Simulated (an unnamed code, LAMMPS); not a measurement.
# Settings and their price: glassy 63SiO2-7Al2O3-11FeO-7MgO-4CaO-4Na2O-4K2O (mol %) (79 atoms)

Density of this cell: 2.60 g/cm³. The cell holds 79 atoms: 17 Si, 4 Al, 3 Fe, 2 Mg, 1 Ca, 2 Na, 2 K and 48 O. Its edges and angles: a = 10.346 Å, b = 10.346 Å, c = 10.346 Å, α = 90.0°, β = 90.0°, γ = 90.0°. 79 atoms (17 Si, 4 Al, 3 Fe, 2 Mg, 1 Ca, 2 Na, 2 K, 48 O) placed at random at 2.6 g/cm³, melted at 3000 K for 20 ps at fixed volume with the Buckingham and Coulomb pair potential of Guillot and Sator (Geochim. Cosmochim. Acta 71, 1249 (2007)) with the boron terms of Wang et al. (J. Non-Cryst. Solids 498, 294 (2018)). Quenched from 3000 K to 300 K at 50 K/ps and fixed volume, held 10 ps at zero pressure, then minimised at fixed cell.

Geometry: as built.

Reference run: Kohn-Sham DFT, PBE, PAW (set soft_2), plane waves (unnamed code), cutoff 420 eV, Γ point, fermi-dirac smearing of 0.05 eV, spin polarised, started with 3 parallel moments, ending at -12.0 μB in the cell.

- r.m.s. force component: 0.7213 eV/Å
- pressure: -0.2527 GPa
- spacing of highest filled and lowest empty level: 0.1416 eV
- SCF cycles: 46
- time: 35 s on 8 threads of Arm Neoverse V2, shared host

In doubt: on Fe and Co compounds r2SCAN can change the orbital order between nearby geometries, unless the shell is half filled (in some of the runs), which bears on forces and vibrations.

Q: Estimate how much each variant changes the results, and its time and memory.
- cutoff 350 eV
- support functions medium
- own harder PAW set (930 eV)
- cutoff 500 eV
- functional r2SCAN (500 eV)
- functional LDA
- hamiltonian.pseudopotentials.kind = "nc" and scf.algorithm = "density_mixing"

Each row is set against the plane-wave reference (Kohn-Sham DFT, PBE, PAW (set soft_2), plane waves; r.m.s. force component 0.721 eV/Å). Energies are set beside the reference only for runs with its functional, potentials and electron count. The program adds a Pulay correction for the finite basis to its stress, so pressure follows the cutoff otherwise than in a code without one. Times are for 8 threads of Arm Neoverse V2, shared host. The reference's time includes grids, which some other runs skip.

| run | Δ force, r.m.s. (meV/Å) | share of r.m.s. force (%) | Δ energy (meV/atom) | Δ pressure (GPa) | cycles | time | host memory (GiB) | moment (μB) |
| --- | --- | --- | --- | --- | --- | --- | --- | --- |
| reference | - | - | - | - | 46 | 35 s | 2.3 | -12.0 |
| cutoff 350 eV | 6.88 | 0.954 | 52.5 | -0.0247 | 48 | 29 s | 1.9 | -12.0 |
| support functions medium | 0.829 | 0.115 | -4.85 | 3.0e-4 | 46 | 5.6 min | 3.7 | -12.0 |
| own harder PAW set (930 eV) | 6.98 | 0.968 | - | -0.0402 | 60 | 2.3 min | 7.7 | -12.0 |
| cutoff 500 eV | 0.552 | 0.0765 | -3.28 | 0.0149 | 48 | 46 s | 2.9 | -12.0 |
| functional r2SCAN (500 eV) | 167 | 23.2 | - | -4.27 | 39 | 2.5 min | 4.4 | -12.0 |
| functional LDA | 161 | 22.3 | - | -6.72 | 43 | 29 s | 2.2 | -12.0 |
| hamiltonian.pseudopotentials.kind = "nc" and scf.algorithm = "density_mixing" | 22.1 | 3.07 | - | 0.0456 | 49 | 2.1 min | 8.4 | -12.0 |

Among the changes of functional, dispersion, potentials or spin set against this reference that can be judged, functional LDA moves the forces most, by 161 meV/Å r.m.s. (22 %). Left aside, for changing more than the model or being in doubt: functional r2SCAN (500 eV) (167 meV/Å) and hamiltonian.pseudopotentials.kind = "nc" and scf.algorithm = "density_mixing" (22 meV/Å). Among numerical settings the force difference runs from 0.55 meV/Å (cutoff 500 eV) to 6.9 meV/Å (cutoff 350 eV). At 79 atoms the run with support functions medium takes roughly 9.6 times the time of plane waves (whose run also made extra analyses, so the like-for-like ratio is larger), in 46 SCF cycles against 46. In energy the support functions at preset levels lie below plane waves at 420 eV. Their grid holds more waves than that cutoff, so part of the difference is likely the reference's own basis error. In the spin-polarised runs the search for a state of lower energy was switched off. The run was spin polarised, started with 3 parallel moments, ending at -12.0 μB in the cell; that starting order needn't be the real material's, and it bears on forces, charges and levels. Without a Hubbard term or exact exchange, open shells on Fe are likely too delocalised.

[Hosts, paths, dates, database ids (printed as entryN), source tags and the programs' standing remarks are cut or masked in the printed files.]
